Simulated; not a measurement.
# Au (Fm-3m, 1 atom in the cell): heat capacity C_V against temperature, fitted and tested on a withheld row

The database entry behind the starting cell differs from later determinations by our own check (0.1 to 0.3 % short, probably kX units), so it need not match the best structure at ambient conditions.

System: Au (Fm-3m, 1 atom in the cell), 1 Au in the cell. Cell as run: a = 2.862, b = 2.862, c = 2.862 Å, angles 60.0, 60.0, 60.0°, 1 atoms. From the study “Au (Fm-3m, 1 atom in the cell): from the cell to its phonons”.

Method: DFT LDA, scalar-relativistic, plane waves, PAW. Settings shared by all rows: cutoff 420 eV, 16×16×16 k-mesh, 4×4×4 q-mesh, Methfessel-Paxton occupations, smearing width 0.15 eV. Spin-orbit coupling is left out, which can matter for the heavy elements here. These are harmonic frequencies at zero temperature: anharmonic shifts, linewidths and thermal expansion are left out.

Harmonic thermodynamic functions per atom, from the density of states. Interpolated from a 4×4×4 q mesh.

The table, with one value held back:

```csv
temperature (K),heat capacity C_V (J/mol-atom/K)
0,0.00
50,14.47
100,21.27
200,23.92
300,24.48
400,24.68
500,24.77
600,24.82
700,24.86
800,24.88
900,24.89
1000,?
```

Choose a law, fit it, and give the withheld heat capacity C_V (temperature = 1000 K).

**Law.** At high temperature the harmonic heat capacity approaches 3R as C_V = 3R (1 − Θ²/20T² + b/T⁴), a parabola in 1/T², with Θ the second-moment Debye temperature. Only rows above 0.85 × 3R are used. In symbols, C_V = c0 + c1 w + c2 w², w = 10⁴/T², with heat capacity C_V in J/mol-atom/K.

**Fit.** Least squares on 9 rows gives c0 = 24.9421, c1 = -4.229 and c2 = 0.55692.

```csv
temperature (K),w,computed,fit,computed − fit
100,1,21.27,21.270,0.000
200,0.25,23.92,23.920,0.000
300,0.11111,24.48,24.479,0.001
400,0.0625,24.68,24.680,0.000
500,0.04,24.77,24.774,-0.004
600,0.027778,24.82,24.825,-0.005
700,0.020408,24.86,24.856,0.004
800,0.015625,24.88,24.876,0.004
900,0.012346,24.89,24.890,0.000
```

The intercept, 24.94, stands against 3R = 24.94 J/(mol K). From the linear term, Θ = √(−20 × 10⁴ c1 / c0) = 184 K.

**Prediction.** At temperature = 1000 K, w = 0.01, so the law predicts 24.900 J/mol-atom/K. The computed value is 24.90 J/mol-atom/K, within one unit of its last digit of the prediction. The row lies beyond the fitted rows, so this is an extrapolation. The miss is of the size of the rounding of the printed values.

Measured cost: 3.3 min on 4 threads of Arm Neoverse N1, shared host (DFPT phonons, LDA, Au, 1 atom, k-mesh 16×16×16, cutoff 420 eV, q-mesh 4×4×4).

[Logs are printed without paths, hosts, clocks, repeated set-up lines and the standing remarks that a program may print on its own settings, such as how far it seeks lower states.]

[Hosts, paths, dates, database ids (printed as entryN), source tags and the programs' standing remarks are cut or masked in the printed files.]
